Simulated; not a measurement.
# How settings change the result for ThTi2O6 (C2/m) (216 atoms)

Aim: see how far forces, energy, pressure and gap of ThTi2O6 (C2/m) (216 atoms) move when the settings change, and what each change costs. A setting counts as converged where the r.m.s. difference of forces stays under 1 % of the r.m.s. force.

Calculated with an electronic-structure code; Kohn-Sham DFT, PBE, PAW (set soft_2), plane waves.

### 1. The structure

The cell holds 216 atoms: 24 Th, 48 Ti and 144 O. Its edges and angles: a = 19.644 Å, b = 11.472 Å, c = 14.072 Å, α = 90.0°, β = 118.8°, γ = 90.0°. It derives from ThTi2O6 (C2/m), repeated 2×3×2. ThTi2O6, space group C2/m, structure from the Crystallography Open Database, 2 x 3 x 2 conventional cells; every coordinate displaced by a Gaussian of 0.02 Å.

What the set-up can't give: Only the Γ point is sampled in the main run, in a cell whose shortest periodic width is 11 Å. The levels lack spin–orbit coupling, which is large for the heavy elements here.

### 2. Plane-wave single point

This run is the reference for what follows, at a cutoff of 420 eV.

input.yaml

```yaml
crystal:
  lattice:
    - [19.644, 0.0, 0.0]
    - [0.0, 11.472, 0.0]
    - [-6.78784, 0.0, 12.32665]
  atoms:
    - { symbol: Th, position: [0.99965, 0.00071, 0.99998] }
    - { symbol: Th, position: [0.24991, 0.16691, 0.00113] }
    - { symbol: Ti, position: [0.40903, 0.00028, 0.19456] }
    - { symbol: Ti, position: [0.08708, 0.00052, 0.30264] }
    - { symbol: Ti, position: [0.16065, 0.166, 0.19379] }
    - { symbol: Ti, position: [0.33874, 0.16674, 0.30226] }
    - { symbol: O, position: [0.39842, 0.16608, 0.20401] }
    - { symbol: O, position: [0.10115, 0.16512, 0.29505] }
    - { symbol: O, position: [0.15227, 0.00145, 0.20637] }
    - { symbol: O, position: [0.35035, 0.00052, 0.29388] }
    - { symbol: O, position: [0.48662, 0.99662, 0.15606] }
    - { symbol: O, position: [0.01193, 0.00066, 0.34052] }
    - { symbol: O, position: [0.23836, 0.16632, 0.15706] }
    - { symbol: O, position: [0.26245, 0.16698, 0.34124] }
    - { symbol: O, position: [0.33114, 0.00044, 0.05921] }
    - { symbol: O, position: [0.17001, 0.99916, 0.44093] }
    - { symbol: O, position: [0.08184, 0.16633, 0.05727] }
    - { symbol: O, position: [0.41791, 0.16404, 0.43975] }
    - { symbol: Th, position: [0.0001, 0.99754, 0.5006] }
    - { symbol: Th, position: [0.2515, 0.16807, 0.49747] }
    - { symbol: Ti, position: [0.407, 0.00041, 0.69369] }
    - { symbol: Ti, position: [0.08988, 0.00121, 0.80346] }
    - { symbol: Ti, position: [0.15985, 0.16728, 0.69746] }
    - { symbol: Ti, position: [0.33859, 0.1673, 0.80348] }
    - { symbol: O, position: [0.39697, 0.1666, 0.70429] }
    - { symbol: O, position: [0.09971, 0.1668, 0.79105] }
    - { symbol: O, position: [0.1475, 0.99667, 0.7039] }
    - { symbol: O, position: [0.35126, 0.9991, 0.79248] }
    - { symbol: O, position: [0.48672, 0.99979, 0.65845] }
    - { symbol: O, position: [0.01177, 0.99851, 0.84112] }
    - { symbol: O, position: [0.23629, 0.16701, 0.65766] }
    - { symbol: O, position: [0.26178, 0.16796, 0.84252] }
    [... 178 atom lines left out ...]
    - { symbol: O, position: [0.73706, 0.83181, 0.65564] }
    - { symbol: O, position: [0.76351, 0.83536, 0.84312] }
    - { symbol: O, position: [0.82849, 0.66277, 0.55943] }
    - { symbol: O, position: [0.67053, 0.66473, 0.94098] }
    - { symbol: O, position: [0.57901, 0.83222, 0.55992] }
    - { symbol: O, position: [0.92033, 0.83527, 0.94043] }
kpoints:
  mp_grid: { grid: [1, 1, 1] }
hamiltonian:
  xc: pbe
scf:
  occupations: { method: fermi_dirac, width: 0.025 }
output:
  forces: true
  stress: true
  populations: true
  dos:
    method: { smearing: { sigma: 0.1 } }
    de: 0.1
    projected: { site_lists: { O: [O], Th: [Th], Ti: [Ti] } }
  eigenvalues: true
  write_density: true
  write_potential: true
  volumetric_format: npy
```

On the command line:

```console
$ dft run input.yaml --threads 6 --pin off --max-ram 102400MiB --backend cuda --events-out ev --progress --plain --runs-dir out
```

Numbers of over 12 decimals in the logs are rounded to 6 here.

The log of the run:

```text
Th: projections on atomic orbitals take those of the free atom [Xe 4f14 5d10] 5f0 6s2 6p6 6d2 7s2, of charge +0.00 (hamiltonian.pseudopotentials.projection_atoms); the dataset's partial waves leave at most 9.8e-5 of an orbital's norm unspanned inside its sphere
Engine: dft, x86_64-unknown-linux-gnu
Pseudopotentials: kind: paw
Pseudopotential: Th, paw, valence charge 12, recommended cutoff 420 eV (normal), Th.paw
Pseudopotential: Ti, paw, valence charge 12, recommended cutoff 420 eV (normal), Ti.paw
Pseudopotential: O, paw, valence charge 6, recommended cutoff 420 eV (normal), O.paw
[... 5 lines on functional and potentials left out ...]
device memory: the entry about to start is reckoned to put 9.7 GiB on a device that reports 72.9 GiB free
GPU FFT provider: cuFFT
GPU libraries: cuBLAS 13.8.2, cuFFT 12.4.0, cuSOLVER 12.3.4
Crystal: 216 atoms, lattice volume = 2777.884 Å³
Basis set: ecut = 420 eV, 54319 PW (Γ), exchange–correlation on 270×160×192 points (8 copies of the dense FFT grid, shifted against one another)
Bands: 1080, of which v1, the nominal top of the filled ones, is band 864 counted from 1 (863 counted from 0)
Symmetry: 1 space group operations
Space group: P1 (ITA 1), of the structure as read, at distance tolerance 1.4e-4 Å
k-points: 1
[... 7 lines on functional and potentials left out ...]
Initial density: superposition of atomic densities (neutral atoms: chi_scale 0, normalization atom), corrected by the library's trained network
Initial wavefunctions: pseudopotential atomic-orbital guess
GPU buffer pool allocated for 1036800 grid points (all kernels)
GPU transforms: local potential and band sums: pruned to the plane-wave sphere, on 135×80×96
Functional: x = pbe(κ = 0.804, μ = 0.219515), c = pbe(β = 0.066725)
SCF iter   1: F=—  HF=-519656.548125 eV  |F-HF|=—  |Δ(HF+E_count)|=         —  Δρ=2.74e-3  dr2=9.71e-2  ethr=1.77e-3  ⟨swp⟩=5.0  Hψ=4116  notcnv=0  defer=71
preconditioner: auto → Resta (q_TF=auto, 2.521 Å⁻¹)  ε∞=6.3  [insulator: Δε(μ)=3.126 eV  Ē_g=11.069 eV  σ=0.025 eV  W_gap=1.00  n_scr=752 (ndim 8)  ℏωp=25.4 eV  f_vac=0.076  D(μ)=0.00/eV (n_scr^D=0)  ε∞_Penn≈6.3]
SCF iter   2: F=—  HF=-519656.608541 eV  |F-HF|=—  |Δ(HF+E_count)|=   6.04e-2  Δρ=1.44e-3  dr2=1.85e-2  ethr=5.62e-6  ⟨swp⟩=2.0  Hψ=2071  notcnv=0  defer=201
SCF iter   3: F=—  HF=-519656.638412 eV  |F-HF|=—  |Δ(HF+E_count)|=   2.99e-2  Δρ=7.19e-4  dr2=6.43e-3  ethr=1.07e-6  ⟨swp⟩=2.0  Hψ=1386  notcnv=0  defer=201
SCF iter   4: F=—  HF=-519656.651662 eV  |F-HF|=—  |Δ(HF+E_count)|=   1.32e-2  Δρ=1.65e-4  dr2=7.11e-4  ethr=3.72e-7  ⟨swp⟩=2.0  Hψ=1525  notcnv=0  defer=201
SCF iter   5: F=—  HF=-519656.641591 eV  |F-HF|=—  |Δ(HF+E_count)|=   1.01e-2  Δρ=8.74e-5  dr2=2.21e-4  ethr=4.11e-8  ⟨swp⟩=2.0  Hψ=1473  notcnv=0  defer=201
SCF iter   6: F=—  HF=-519656.649585 eV  |F-HF|=—  |Δ(HF+E_count)|=   7.99e-3  Δρ=3.09e-5  dr2=3.91e-5  ethr=1.28e-8  ⟨swp⟩=2.0  Hψ=1309  notcnv=0  defer=201
SCF iter   7: F=—  HF=-519656.649402 eV  |F-HF|=—  |Δ(HF+E_count)|=   1.83e-4  Δρ=1.44e-5  dr2=5.84e-6  ethr=2.26e-9  ⟨swp⟩=2.0  Hψ=1741  notcnv=0  defer=201
SCF iter   8: F=—  HF=-519656.649407 eV  |F-HF|=—  |Δ(HF+E_count)|=   4.90e-6  Δρ=8.95e-6  dr2=2.36e-6  ethr=3.38e-10  ⟨swp⟩=2.0  Hψ=1525  notcnv=0  defer=201
SCF iter   9: F=—  HF=-519656.649407 eV  |F-HF|=—  |Δ(HF+E_count)|=   3.14e-7  Δρ=3.67e-6  dr2=4.18e-7  ethr=1.36e-10  ⟨swp⟩=2.0  Hψ=1669  notcnv=0  defer=201
SCF iter  10: F=-519656.649407 eV  HF=-519656.649407 eV  |F-HF|=7.39e-9  |Δ(HF+E_count)|=   1.26e-7  Δρ=1.47e-6  dr2=7.45e-8  ethr=5.79e-12  ⟨swp⟩=23.0  Hψ=10587  notcnv=0
SCF 1 converged in 10 iterations: F = -519656.649407 eV  dr2 = 7.45e-8
  greatest PAW one-centre occupation: 0.999 electrons in one spin orbital (limit 2), on the Ti atom at site 128 (counted from 0), in its partial waves of l = 0
SCF converged after 10 iterations
Free energy (F): -519656.649407 eV
Harris-Foulkes:  -519656.649407 eV  (|F-HF|=7.39e-9)
Internal energy: -519656.649407 eV  (E = F + TS)
E sigma→0 (E₀):  -519656.649407 eV
Fermi energy:    10.103777 eV
--- Per-component energies (eV) ---
  E_band       = -10362.370516
  E_kinetic    = 43929.318249
  E_local      = -119772.263322  (includes V_loc(G=0)·N_el)
  E_nonlocal   = 10838.105203
  E_hartree    = 46380.715610
  E_xc         = -24763.344951
  E_vxc        = -23831.986616  (∫ρ·V_xc dr)
  E_paw        = -362105.012817  (= ΣΔE_a)
  E_vpaw       = -14287.352963  (= ΣTr[D̂ρ^β])
  E_aug_tail   = 0.359367  (compensation charges beyond the density's cutoff)
  E_ewald      = -114164.526747
  E_smearing   = -0.000000  (= −TS)
  E_closure    = -0.000000  (closes the sum)
  Σ components = -519656.649407   (vs F -519656.649407, Δ=0.00e0)
--- Forces (eV/Å), atoms counted from 1 ---
  atom   1  Th     0.10162506    -0.37292477    -0.25869922
  atom   2  Th     0.10041310     0.25366910    -0.16241279
  atom   3  Ti     1.35174377    -0.04470895     1.53659156
  atom   4  Ti     0.23362343    -0.41444234    -0.85518592
  atom   5  Ti     0.59181006    -0.26166413     1.44966659
  atom   6  Ti    -0.86587670     0.12627183    -1.08493582
  atom   7  O     -1.14477190     0.00839280     0.34048527
  atom   8  O      1.25205944     0.50857114    -0.19557722
  atom   9  O     -1.28733672    -0.35604297     0.08209292
  atom  10  O      1.28740236    -0.56010125    -0.25104184
  atom  11  O      0.91962026     0.19479443    -1.02215965
  atom  12  O     -1.87682895     0.01341731     1.59879939
  atom  13  O      1.06750840     0.04311545    -1.25496213
  atom  14  O     -1.03731243     0.08119830     1.31737196
[...]
atom 215  O     -0.98212641     0.16546412    -1.64761096
  atom 216  O      0.97461723    -0.43346903     1.54655728
  max |Σ_I F_I| component: 5.47e-5 eV/Å
--- Stress (GPa, compression-positive) ---
        2.225354       0.105396       2.484725
        0.105396       5.120224      -0.029699
        2.484725      -0.029699       7.078532
  P = ⅓ Tr σ = 4.8080 GPa (48.080 kbar)
--- Band table (eV) ---
  k-point 0: bands = ["-47.6447", "-47.6373", "-47.6227", "-47.5708", [... 1064 levels ...], "13.8724", "13.8748", "13.8826", "13.8868", "13.8939", "13.9086", "13.9150", "13.9264", "13.9296", "13.9443", "13.9462", "13.9525"]
--- Löwdin populations: 216 sites ---
  site symbol       q [e]
     0     Th     10.8240
     1     Th     10.8202
     2     Ti     10.6922
[...]
215      O      6.5287
  spilling = 0.003117 (of n_electrons = 1728.000000)
```

Elapsed: 7.3 s, on 1 × NVIDIA H100 80GB HBM3 with 6 threads of AMD EPYC 7R13 (Zen 3), shared host; peak memory 2 GiB.

That memory is the host's; the program planned up to 9.7 GiB on the GPU.

Read from the output:

```
free energy                                      : -519656.6494 eV
free energy per atom                             : -2405.8178 eV/atom
SCF cycles                                       : 10
pressure                                         : 4.808 GPa
r.m.s. force component                           : 0.8481 eV/Å
longest force                                    : 2.994 eV/Å
Fermi energy                                     : 10.1 eV
gap (highest filled to lowest empty level) : 3.119 eV
spilling of the projection                       : 0.003117
```

The r.m.s. force component of 0.85 eV/Å and the pressure of 4.8 GPa set the scale for the differences below.

### 3. Support functions low

With localised support functions most steps grow linearly with size, though the diagonalisation grows faster unless the density matrix is cut; this run measures error and cost at this size.

This step: Kohn-Sham DFT, PBE, PAW (set soft_2), localised support functions (low).

input.yaml, the sections that differ from step 2:

```yaml
scf:
  occupations: { method: fermi_dirac, width: 0.025 }
  eigensolver: { kind: { support_functions: { accuracy: low } } }
  max_iter: 150
output:
  forces: true
  stress: true
  populations: true
  dos:
    method: { smearing: { sigma: 0.08 } }
    de: 0.1
    projected: { site_lists: { O: [O], Th: [Th], Ti: [Ti] } }
  eigenvalues: true
# crystal, kpoints, hamiltonian: as in step 2
```

The log of the run:

```text
Warning: scf.eigensolver.kind.support_functions: disabling space-group detection — the functions' gradient is summed over unrotated k-points, so no spatial operation reduces the k-mesh or symmetrises the density; time reversal is kept, so that k and −k are solved as one point where they differ and the mesh holds both, and exact exchange and, on two spinor components, a DFT+U term hold to it where the run has them: [...]
settings of this run that can trade accuracy for cost: scf.eigensolver.kind.support_functions; scf.eigensolver.kind.support_functions.accuracy: low [...]
[...]
GPU FFT provider: cuFFT
GPU libraries: cuBLAS 13.8.2, cuFFT 12.4.0, cuSOLVER 12.3.4
Crystal: 216 atoms, lattice volume = 2777.884 Å³
Basis set: ecut = 420 eV, 54319 PW (Γ), exchange–correlation on 270×180×240 points (8 copies of the dense FFT grid, shifted against one another)
Bands: 1037, of which v1, the nominal top of the filled ones, is band 864 counted from 1 (863 counted from 0)
Symmetry: 1 space group operations
k-points: 1
[...]
GPU buffer pool allocated for 1458000 grid points (all kernels)
[...]
SCF iter   1: F=—  HF=-519588.265239 eV  |F-HF|=—  |Δ(HF+E_count)|=         —  Δρ=6.73e-2  dr2=1.31e2  ethr=1.00e-1
[...]
SCF iter   9: F=—  HF=-519657.772561 eV  |F-HF|=—  |Δ(HF+E_count)|=   1.17e-2  Δρ=5.78e-5  dr2=1.21e-4  ethr=6.74e-8  κ⁻¹=3.1e-6(r=7)
SCF iter  10: F=-519657.779763 eV  HF=-519657.779756 eV  |F-HF|=6.16e-6  |Δ(HF+E_count)|=   7.20e-3  Δρ=2.67e-5  dr2=2.93e-5  ethr=7.01e-9
SCF 1 converged in 10 iterations: F = -519657.834972 eV  dr2 = 2.93e-5
[...]
output.dos: on the support functions the solved levels are converged up to 1.937 eV from the Fermi level, so that the curves end at 1.451 eV, below the run's highest bands: a larger scf.n_extra_bands or scf.max_iter (beside forces or a stress its default or more) can extend them
SCF converged after 10 iterations
Stability not checked: this state was not tested for a lower state beside it, because the mixer in use, unlike msr1, does not test its closes by its own steps (another_mixer; see scf.mixing.algorithm and scf.lower_state_search)
Free energy (F): -519657.834972 eV
[...]
Internal energy: -519657.834972 eV  (E = F + TS)
E sigma→0 (E₀):  -519657.834972 eV
Fermi energy:    10.103766 eV
[...]
Σ components = -519657.834972   (vs F -519657.834972, Δ=0.00e0)
--- Forces (eV/Å), atoms counted from 1 ---
  atom   1  Th     0.10092151    -0.37287555    -0.25869203
  atom   2  Th     0.09984516     0.25431370    -0.16152758
  atom   3  Ti     1.35056765    -0.04451185     1.53404107
  atom   4  Ti     0.23422163    -0.41458626    -0.85373069
[...]
atom 216  O      0.97663380    -0.43304796     1.54422867
  max |Σ_I F_I| component: 7.74e-3 eV/Å
--- Stress (GPa, compression-positive) ---
        2.211750       0.105128       2.483808
        0.105128       5.092106      -0.029813
        2.483808      -0.029813       7.052478
  P = ⅓ Tr σ = 4.7854 GPa (47.854 kbar)
--- Band table (eV) ---
[...]
--- Löwdin populations: 216 sites ---
  site symbol       q [e]
     0     Th     10.8245
     1     Th     10.8206
     2     Ti     10.6928
[...]
215      O      6.5282
  spilling = 0.003136 (of n_electrons = 1728.000000)
```

It took 19 s on 1 × NVIDIA H100 80GB HBM3 with 6 threads; peak memory 3.3 GiB.

That memory is the host's; the program planned up to 9.3 GiB on the GPU.

The program notes that the band table was not solved further than the SCF left it and it switched symmetry off.

Keys that differ from the reference: support_functions.accuracy = "low" and scf.max_iter = 150.

Forces differ from the reference by 1.5 meV/Å r.m.s., 0.18 % of their size, well within a tolerance of 1 %; the energy by -5.5 meV/atom and the pressure by -0.023 GPa. It took 19 s and 10 cycles; the reference's time can't be set against it, since the two runs asked for unlike analyses. The two runs also began from different starting densities, which bears on cycles and time.

### 4. R2SCAN+rVV10 (500 eV)

The model changes to r2SCAN+rVV10: the semilocal functional is swapped along with the treatment of dispersion, so the differences belong to both. Besides, the cutoff goes from 420 to 500 eV.

This step: Kohn-Sham DFT, r2SCAN+rVV10, PAW (set soft_2), plane waves.

input.yaml, the sections that differ from step 3:

```yaml
hamiltonian:
  xc: r2scan
  dispersion: rvv10
scf:
  occupations: { method: fermi_dirac, width: 0.025 }
output:
  forces: true
  stress: true
  populations: true
  dos:
    method: { smearing: { sigma: 0.15 } }
    de: 0.1
    projected: { site_lists: { O: [O], Th: [Th], Ti: [Ti] } }
  eigenvalues: true
# crystal, kpoints: as in step 3
```

The log of the run:

```text
[...]
GPU FFT provider: cuFFT
GPU libraries: cuBLAS 13.8.2, cuFFT 12.4.0, cuSOLVER 12.3.4
Crystal: 216 atoms, lattice volume = 2777.884 Å³
Basis set: ecut = 500 eV, 70533 PW (Γ), exchange–correlation on 648×384×480 points (64 copies of the dense FFT grid, shifted against one another)
Bands: 1080, of which v1, the nominal top of the filled ones, is band 864 counted from 1 (863 counted from 0)
Symmetry: 1 space group operations
[...]
k-points: 1
[... 4 lines on functional and potentials left out ...]
rVV10 density: all electrons in the spheres
[...]
GPU buffer pool allocated for 1866240 grid points (all kernels)
[...]
SCF iter   1: F=—  HF=-520191.778501 eV  |F-HF|=—  |Δ(HF+E_count)|=         —  Δρ=1.96e-2  dr2=1.35e1  dr2_τ=1.26e1  ethr=1.77e-3  ⟨swp⟩=5.0  Hψ=4149  notcnv=0  defer=83
[...]
SCF iter  11: F=—  HF=-520194.550945 eV  |F-HF|=—  |Δ(HF+E_count)|=   5.55e-8  Δρ=3.02e-6  dr2=2.52e-7  dr2_τ=3.04e-8  ethr=5.79e-12  ⟨swp⟩=16.0  Hψ=5596  notcnv=0
SCF iter  12: F=-520194.550945 eV  HF=-520194.550945 eV  |F-HF|=1.78e-8  |Δ(HF+E_count)|=   5.42e-8  Δρ=1.02e-6  dr2=2.90e-8  dr2_τ=1.12e-9  ethr=5.79e-12  ⟨swp⟩=2.0  Hψ=3674  notcnv=0
SCF 1 converged in 12 iterations: F = -520194.550945 eV  dr2 = 2.90e-8
[...]
SCF converged after 12 iterations
Free energy (F): -520194.550945 eV
[...]
Internal energy: -520194.550945 eV  (E = F + TS)
E sigma→0 (E₀):  -520194.550945 eV
Fermi energy:    9.951889 eV
[...]
Σ components = -520194.550945   (vs F -520194.550945, Δ=0.00e0)
--- Forces (eV/Å), atoms counted from 1 ---
  atom   1  Th     0.10321482    -0.39127938    -0.27368446
  atom   2  Th     0.10277618     0.26895888    -0.16938134
  atom   3  Ti     1.49884284    -0.04974759     1.51338464
  atom   4  Ti     0.14242839    -0.42611538    -0.83272465
[...]
atom 216  O      0.92140155    -0.45344693     1.37625032
  max |Σ_I F_I| component: 8.83e-5 eV/Å
--- Stress (GPa, compression-positive) ---
       -2.761794       0.111568       2.478112
        0.111568       0.936226      -0.032787
        2.478111      -0.032787       2.593253
  P = ⅓ Tr σ = 0.2559 GPa (2.559 kbar)
--- Band table (eV) ---
[...]
--- Löwdin populations: 216 sites ---
  site symbol       q [e]
     0     Th     10.7267
     1     Th     10.7228
     2     Ti     10.6061
[...]
215      O      6.5705
  spilling = 0.003305 (of n_electrons = 1728.000000)
```

It took 16 s on 1 × NVIDIA H100 80GB HBM3 with 6 threads; peak memory 2.7 GiB; 26 s of CPU time.

That memory is the host's; the program planned up to 12 GiB on the GPU.

Keys that differ from the reference: hamiltonian.dispersion = "rvv10" and hamiltonian.xc = "r2scan".

Forces differ from the reference by 88 meV/Å r.m.s., 10 % of their size; the pressure by -4.6 GPa and the gap by +0.37 eV. It took 16 s and 12 cycles; the reference's time can't be set against it, since the two runs asked for unlike analyses.

[end of part 1 of 4]

[Logs are printed without paths, hosts, clocks, repeated set-up lines and the standing remarks that a program may print on its own settings, such as how far it seeks lower states.]

[Hosts, paths, dates, database ids (printed as entryN), source tags and the programs' standing remarks are cut or masked in the printed files.]
